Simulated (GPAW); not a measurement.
# Cu K ELNES/XANES of Cu2Se (Berzelianite, F-43m) from DFT

How does the Cu K edge of Cu2Se (Berzelianite, F-43m) move when the bonds are compressed or stretched?

Method: X-ray absorption from dipole matrix elements to empty bands, plane-wave PAW PBE, in GPAW 26.7.0.

The database entry behind the starting cell is an old determination (1945), so it need not match the best structure at ambient conditions.

## 1. Set-up

Symmetry: F-43m, No. 216, cubic system. Conventional cell: a = 5.840 Å, b = 5.840 Å, c = 5.840 Å, α = 90.00°, β = 90.00°, γ = 90.00°. Nearest to Se lie 10 Cu at 2.53 to 2.92 Å. Nearest to Cu lie 4 Cu at 2.53 Å and 6 Se at 2.92 Å. Nearest to Cu lie 4 Se at 2.53 Å and 4 Cu at 2.53 Å. Farther neighbours and most contacts between anions are not listed.

As a file:

```cif
data_structure
_symmetry_space_group_name_H-M 'P 1'
_symmetry_Int_Tables_number 1
_cell_length_a 4.1295
_cell_length_b 4.1295
_cell_length_c 4.1295
_cell_angle_alpha 60.000
_cell_angle_beta 60.000
_cell_angle_gamma 60.000
_cell_volume 49.79
loop_
_atom_site_label
_atom_site_type_symbol
_atom_site_fract_x
_atom_site_fract_y
_atom_site_fract_z
_atom_site_occupancy
Se1 Se 0.00000 0.00000 0.00000 1
Cu2 Cu 0.50000 0.50000 0.50000 1
Cu3 Cu 0.75000 0.75000 0.75000 1
```

## 2. Ground state of the crystal

A plain self-consistent run shows whether there is a gap, which decides the set-up of the core-hole run.

Input file scf.py:

```python
import numpy as np
from ase import Atoms
from ase.parallel import parprint, paropen
from gpaw import GPAW, PW, FermiDirac, Mixer, MixerDif, setup_paths
from gpaw.test import gen
setup_paths.insert(0, '.')
gen('Cu', name='nch1s', xcname='PBE', corehole=(1, 0, 0), write_xml=True)
from gpaw.mpi import world
world.barrier()

atoms = Atoms('SeCu2',
    cell=[[0, 2.92, 2.92],
     [2.92, 0, 2.92],
     [2.92, 2.92, 0]],
    scaled_positions=[[0, 0, 0],
     [0.5, 0.5, 0.5],
     [0.75, 0.75, 0.75]],
    pbc=True)
atoms.calc = calc = GPAW(legacy_gpaw=True, mode=PW(430, force_complex_dtype=True), xc='PBE', setups={1: 'nch1s'},
    kpts={'size': (7, 7, 7), 'gamma': True}, occupations=FermiDirac(0.05),
    charge=0, mixer=Mixer(0.1, 5, 50), maxiter=150,
    convergence={'density': 0.0001, 'eigenstates': 1e-6}, txt='scf.txt')
energy = atoms.get_potential_energy() + calc.get_reference_energy()
ef = calc.get_fermi_level()
out = dict(energy=energy, fermi=ef, forces=atoms.get_forces().tolist())
parprint(f'all-electron energy {energy:.4f} eV, Fermi level {ef:.4f} eV')
ev = np.array([[calc.get_eigenvalues(k, s) for k in range(len(calc.get_ibz_k_points()))] for s in range(calc.get_number_of_spins())])
out['homo'], out['lumo'], out['counts'] = ev[ev < ef].max(), ev[ev > ef].min(), sorted(set((ev < ef).sum((0, 2)).tolist()))
out['filled'] = (ev[:, 0] < ef).sum(1).tolist()
import json
with paropen('out.json', 'w') as f:
    json.dump(out, f)
```

The run is started by

```console
$ OMP_NUM_THREADS=1 mpirun -n 4 gpaw python scf.py
```

Numbers of over 12 decimals in the logs are rounded to 6 here.

Output:

```text
Input parameters:
  convergence: {density: 0.0001,
                eigenstates: 1e-06}
  kpts: {gamma: True,
         size: (7, 7, 7)}
  maxiter: 150
  mixer: {backend: pulay,
          beta: 0.1,
          method: separate,
          nmaxold: 5,
          weight: 50}
  mode: {ecut: 430.0,
         force_complex_dtype: True,
         name: pw}
  occupations: {fixmagmom: False,
                name: fermi-dirac,
                width: 0.05}
  setups: {1: nch1s}
  xc: PBE

Initialize ...

[... PAW data sets ...]

Reference energy: -156146.436486  # eV

Spin-paired calculation

[... convergence settings ...]
Symmetries present (total): 24
  [... symmetry matrices ...]

343 k-points: 7 x 7 x 7 Monkhorst-Pack grid
20 k-points in the irreducible part of the Brillouin zone
       k-points in crystal coordinates                weights
   0:     0.00000000    0.00000000    0.00000000          1/343
   1:     0.14285714    0.14285714    0.00000000          6/343
   2:     0.14285714    0.14285714    0.14285714          8/343
   3:     0.28571429    0.14285714    0.14285714         12/343
   4:     0.28571429    0.28571429    0.00000000          6/343
   5:     0.28571429    0.28571429    0.14285714         24/343
   6:     0.28571429    0.28571429    0.28571429          8/343
   7:     0.42857143   -0.28571429   -0.28571429         12/343
   8:     0.42857143    0.28571429   -0.42857143         48/343
   9:     0.42857143    0.28571429   -0.28571429         24/343
          ...
  19:     0.42857143    0.42857143    0.42857143          8/343

Wave functions: Plane wave expansion
  Cutoff energy: 430.000 eV
  Number of coefficients (min, max): 965, 1018
  Pulay-stress correction: 0.000000 eV/Ang^3 (de/decut=0.000000)
  Using FFTW library
  Wavefunction extrapolation:
    Improved wavefunction reuse through dual PAW basis

Occupation numbers: Fermi-Dirac:
  width: 0.0500  # eV

Eigensolver
   Davidson(niter=2)

Densities:
  Coarse grid: 20*20*20 grid
  Fine grid: 40*40*40 grid
  Total Charge: 0.000000

Density mixing:
  Method: separate
  Backend: pulay
  Linear mixing parameter: 0.1
  old densities: 5
  Width of damping distribution: 1.1
  Damping of long wavelength oscillations: 50

[... Hamiltonian set-up ...]
Number of atoms: 3
Number of atomic orbitals: 22
Number of bands in calculation: 21
Number of valence electrons: 28
Bands to converge: occupied

... initialized

Initializing position-dependent things.

Density initialized from atomic densities
Creating initial wave functions:
  21 bands from LCAO basis set

                     Cu

                Cu

       Se

Atomic positions and initial magnetic moments

Positions:
   0 Se     0.000000    0.000000    0.000000    ( 0.0000,  0.0000,  0.0000)
   1 Cu     2.920000    2.920000    2.920000    ( 0.0000,  0.0000,  0.0000)
   2 Cu     4.380000    4.380000    4.380000    ( 0.0000,  0.0000,  0.0000)

Unit cell:
           periodic     x           y           z      points  spacing
  1. axis:    yes    0.000000    2.920000    2.920000    20     0.1686
  2. axis:    yes    2.920000    0.000000    2.920000    20     0.1686
  3. axis:    yes    2.920000    2.920000    0.000000    20     0.1686

  Lengths:   4.129504   4.129504   4.129504
  Angles:   60.000000  60.000000  60.000000

Effective grid spacing dv^(1/3) = 0.1839

iter:   1   -11.725975
iter:   2   -10.827912   -1.72  -1.34
iter:   3   -10.603145   -1.76  -1.52
iter:   4   -10.590727   -2.63  -1.67
iter:   5   -10.579290   -3.31  -1.96
iter:   6   -10.578124c  -4.01  -2.89
iter:   7   -10.578696c  -3.88  -2.91
iter:   8   -10.577911c  -4.25  -3.11
iter:   9   -10.577930c  -5.78  -3.78
iter:  10   -10.577909c  -6.55c -3.93
iter:  11   -10.577890c  -6.00  -4.00
iter:  12   -10.577890c  -7.47c -4.39c

Converged after 12 iterations.

Dipole moment: (2.318271, 2.318271, 2.318271) |e|*Ang

Energy contributions relative to reference atoms: (reference = -156146.436486)

Kinetic:        -10.343105
Potential:       +6.751302
External:        +0.000000
XC:              -7.224887
Entropy (-ST):   -0.005085
Local:           +0.241342
SIC:             +0.000000
--------------------------
Free energy:    -10.580432
Extrapolated:   -10.577890

Showing only first 2 kpts
 Kpt  Band  Eigenvalues  Occupancy
  0    12      6.53939    1.97650
  0    13      6.53939    1.97649
  0    14      6.53939    1.97649
  0    15     12.12744    0.00000

  1    12      6.30971    1.99976
  1    13      6.30971    1.99976
  1    14      7.57218    0.00000
  1    15     10.90904    0.00000

Fermi level: 6.76099

No gap
No difference between direct/indirect transitions

Forces in eV/Ang:
  0 Se   -0.00000   -0.00000    0.00000
  1 Cu   -0.00000   -0.00000   -0.00000
  2 Cu    0.00000   -0.00000    0.00000
Scalar-relativistic atomic PBE calculation for Cu (Copper, Z=29)
Core hole in 1s state (1s occupation: 2.0)
600 radial gridpoints.
|------------------------------------------------|
|------------------------------------------------|
[... the atom generator's iteration count ...]

Energy contributions:
-------------------------
Kinetic:    +1678.611141
XC:           -67.527614
Potential:  -3265.591404
-------------------------
Total:      -1654.507877

state      eigenvalue         ekin         rmax
-----------------------------------------------
1s^2.0 :  -325.121997   419.986041        0.034
2s^2.0 :   -39.032692    78.951233        0.197
2p^6.0 :   -33.699602    76.932155        0.158
3s^2.0 :    -4.213622    17.275202        0.613
3p^6.0 :    -2.651474    15.140742        0.619
3d^10.0:    -0.185175     9.262459        0.603
4s^1.0 :    -0.169359     1.124220        2.272
4p^0.0 :    -0.025646     0.342859        3.660
-----------------------------------------------
(units: Bohr and Hartree)

Generating PAW setup
Kinetic energy of the core from tauc = 1599.969938
Cutoffs:
rc(s)=2.200
rc(p)=2.200
rc(d)=2.000
rc(vbar)=1.800
rc(comp)=2.000
rc(nct)=2.200

Kinetic energy of the core states: 1584.862336
Charge: 0.0
Core electrons: 18.0
Valence electrons: 11.0
Pseudo-core charge: 0.379143
Shape function alpha=2.500
Pseudo-electron charge 4.194501
state    eigenvalue         norm
--------------------------------
4s(1) :    -0.169359     1.055123
*s    :     0.830641
4p(0) :    -0.025646     1.001365
*p    :     0.974354
3d(10):    -0.185175     0.276023
*d    :     0.814825
--------------------------------

Diagonalizing with gridspacing h=0.050

state   all-electron     PAW
-------------------------------
4s:      -0.169359    -0.169444
4p:      -0.025646    -0.025509
3d:      -0.185175    -0.185614
*f:                    0.070264
-------------------------------
all-electron energy -156157.0144 eV, Fermi level 6.7610 eV
```

Wall time 6.1 s (4 MPI ranks of AMD EPYC 9R14 (Zen 4), shared host); peak memory 0.18 GiB.

The mesh shows no gap, so the system is treated as a metal and the core electron is put at the Fermi level (neutral cell).

## 3. Reference energy of the supercell

The photon energy needs a difference of total energies, so the cell and mesh of the coming hole run are first run without a hole.

Changes to scf.py since step 2:

```diff
@@ -10,12 +10,21 @@
 
-atoms = Atoms('SeCu2',
-    cell=[[0, 2.92, 2.92],
-     [2.92, 0, 2.92],
-     [2.92, 2.92, 0]],
+atoms = Atoms('Se4Cu8',
+    cell=[[0, 0, 5.84],
+     [5.84, 0, 0],
+     [0, 5.84, 0]],
     scaled_positions=[[0, 0, 0],
+     [0, 0.5, 0.5],
+     [0.5, 0.5, 0],
+     [0.5, 0, 0.5],
      [0.5, 0.5, 0.5],
-     [0.75, 0.75, 0.75]],
+     [0.5, 0, 0],
+     [0, 0, 0.5],
+     [0, 0.5, 0],
+     [0.75, 0.75, 0.75],
+     [0.75, 0.25, 0.25],
+     [0.25, 0.25, 0.75],
+     [0.25, 0.75, 0.25]],
     pbc=True)
-atoms.calc = calc = GPAW(legacy_gpaw=True, mode=PW(430, force_complex_dtype=True), xc='PBE', setups={1: 'nch1s'},
-    kpts={'size': (7, 7, 7), 'gamma': True}, occupations=FermiDirac(0.05),
+atoms.calc = calc = GPAW(legacy_gpaw=True, mode=PW(430, force_complex_dtype=True), xc='PBE', setups={4: 'nch1s'},
+    kpts={'size': (4, 4, 4), 'gamma': True}, occupations=FermiDirac(0.1),
     charge=0, mixer=Mixer(0.1, 5, 50), maxiter=150,
```

Output:

```text
Input parameters:
  convergence: {density: 0.0001,
                eigenstates: 1e-06}
  kpts: {gamma: True,
         size: (4, 4, 4)}
  maxiter: 150
  mixer: {backend: pulay,
          beta: 0.1,
          method: separate,
          nmaxold: 5,
          weight: 50}
  mode: {ecut: 430.0,
         force_complex_dtype: True,
         name: pw}
  occupations: {fixmagmom: False,
                name: fermi-dirac,
[...]
*s    :     0.830641
4p(0) :    -0.025646     1.001365
*p    :     0.974354
3d(10):    -0.185175     0.276023
*d    :     0.814825
--------------------------------

Diagonalizing with gridspacing h=0.050

state   all-electron     PAW
-------------------------------
4s:      -0.169359    -0.169444
4p:      -0.025646    -0.025509
3d:      -0.185175    -0.185614
*f:                    0.070264
-------------------------------
all-electron energy -624628.0871 eV, Fermi level 6.8275 eV
[key lines of the parts left out:]
Converged after 12 iterations.
Dipole moment: (-0.000000, -0.000000, -0.000000) |e|*Ang
Free energy:    -42.376125
Fermi level: 6.82749
```

Wall time 14 s (4 MPI ranks); peak memory 0.23 GiB.

Reference energy: -624628.087 eV with the cores included.

(Continued in part 2 of 3.)

[Banner, clock and machine lines of the logs are left out without a mark of their own.]

[Logs are printed without paths, hosts, clocks, repeated set-up lines and the standing remarks that a program may print on its own settings, such as how far it seeks lower states.]

[Hosts, paths, dates, database ids (printed as entryN), source tags and the programs' standing remarks are cut or masked in the printed files.]

[Lists of maxima count a maximum above −3 eV only where it reaches 4 % of the highest in the window and stands out from its surroundings by 2 % of it (1.5 % where it reaches 55 %); shoulders and weaker maxima are passed over, and of the rest the first, up to two pre-edge ones and the few strongest are named.]
